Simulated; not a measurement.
## CdF2: lattice thermal conductivity against temperature, fitted and tested on a withheld row

System: CdF2, 1 Cd and 2 F in the cell, space group Fm-3m. Cell as run: a = 3.746, b = 3.746, c = 3.746 Å, angles 60.0, 60.0, 60.0°, 3 atoms. From the study “Heat carried by phonons in CdF2 (Fm-3m)”.

Method: DFT LDA, scalar-relativistic, plane waves, PAW; PAW set soft_1. Settings shared by all rows: cutoff 420 eV, 8×8×8 k-mesh, fixed occupations, search for lower states off, third order supercell 4×4×4, pair cutoff 4.738 Å, distances inside cutoff 5, atoms in the supercell 192, q-mesh of the transport sums 21×21×21, isotopes natural, dipole term asked on, 8×8×8 q-mesh, PAW set soft 1. The program's warnings: phonon interpolation lacks quadrupole term, rigid motions undeclared and third order batch solves more supercells. A measured thermal conductivity near room temperature is 4.3 W/m/K (arXiv:1611.05481); the calculated 5.21 W/m/K differs by +21 %. The relaxed cell is 5 % smaller in volume than the database cell, which stiffens most phonons and usually raises κ; no run here tested that. Four-phonon, defect and boundary scattering, which are left out, would lower the calculated value; thermal expansion is left out too. The conductivities include the coherence part between close branches; the shares for grains, isotopes, branches and paths are of the relaxation-time populations alone.

Computed values, one withheld:

| temperature (K) | lattice thermal conductivity (W/m/K) |
| --- | --- |
| 100 | 17.30 |
| 150 | 10.44 |
| 200 | 7.70 |
| 300 | ? |
| 400 | 4.01 |
| 500 | 3.31 |
| 600 | 2.83 |
| 800 | 2.24 |

Q: Choose a law, fit it, and give the withheld lattice thermal conductivity (temperature = 300 K).

**Law.** When phonons scatter mainly on other phonons, their number grows with T and κ falls roughly as 1/T at high temperature, a straight line of ln κ against ln T. Only rows from 300 K up are used. In symbols, ln κ = c0 + c1 ln T, with lattice thermal conductivity in W/m/K.

**Fit.** Least squares on 4 rows: the means are 6.3219 for ln T and 1.10813 for ln κ; the sums about the means are Sxx = 0.257854 and Sxy = -0.216747. So c1 = Sxy/Sxx = -0.84058 and c0 = 1.10813 − c1 × 6.3219 = 6.4222.

| temperature (K) | ln T | ln κ | computed | fit | computed − fit |
| --- | --- | --- | --- | --- | --- |
| 400 | 5.9915 | 1.3888 | 4.01 | 3.998 | 0.012 |
| 500 | 6.2146 | 1.1969 | 3.31 | 3.315 | -0.005 |
| 600 | 6.3969 | 1.0403 | 2.83 | 2.844 | -0.014 |
| 800 | 6.6846 | 0.8065 | 2.24 | 2.233 | 0.007 |

The exponent is c1 = -0.841, against −1 for the simple law.

**Prediction.** At temperature = 300 K, ln T = 5.7038, the fit gives ln κ = 1.6277, so the law predicts 5.092 W/m/K. The computed value is 5.21 W/m/K, 0.118 above the prediction (2.3 % of it). The row lies beyond the fitted rows, so this is an extrapolation.

So the prediction fails: the law follows the fitted rows but not this one.

Cost of the run (finite-displacement phonons and thermal conductivity, LDA, CdF2, 3 atoms in the unit cell, k-mesh 8×8×8, cutoff 420 eV, q-mesh 8×8×8, third-order supercell 4×4×4, dense mesh 21×21×21): 13 min of wall time on 1 × NVIDIA GB200 with 18 threads of Arm Neoverse V2, shared host.

[Hosts, paths, dates, database ids (printed as entryN), source tags and the programs' standing remarks are cut or masked in the printed files.]

[A step with changed settings may run another functional than the one named; its input shows which.]
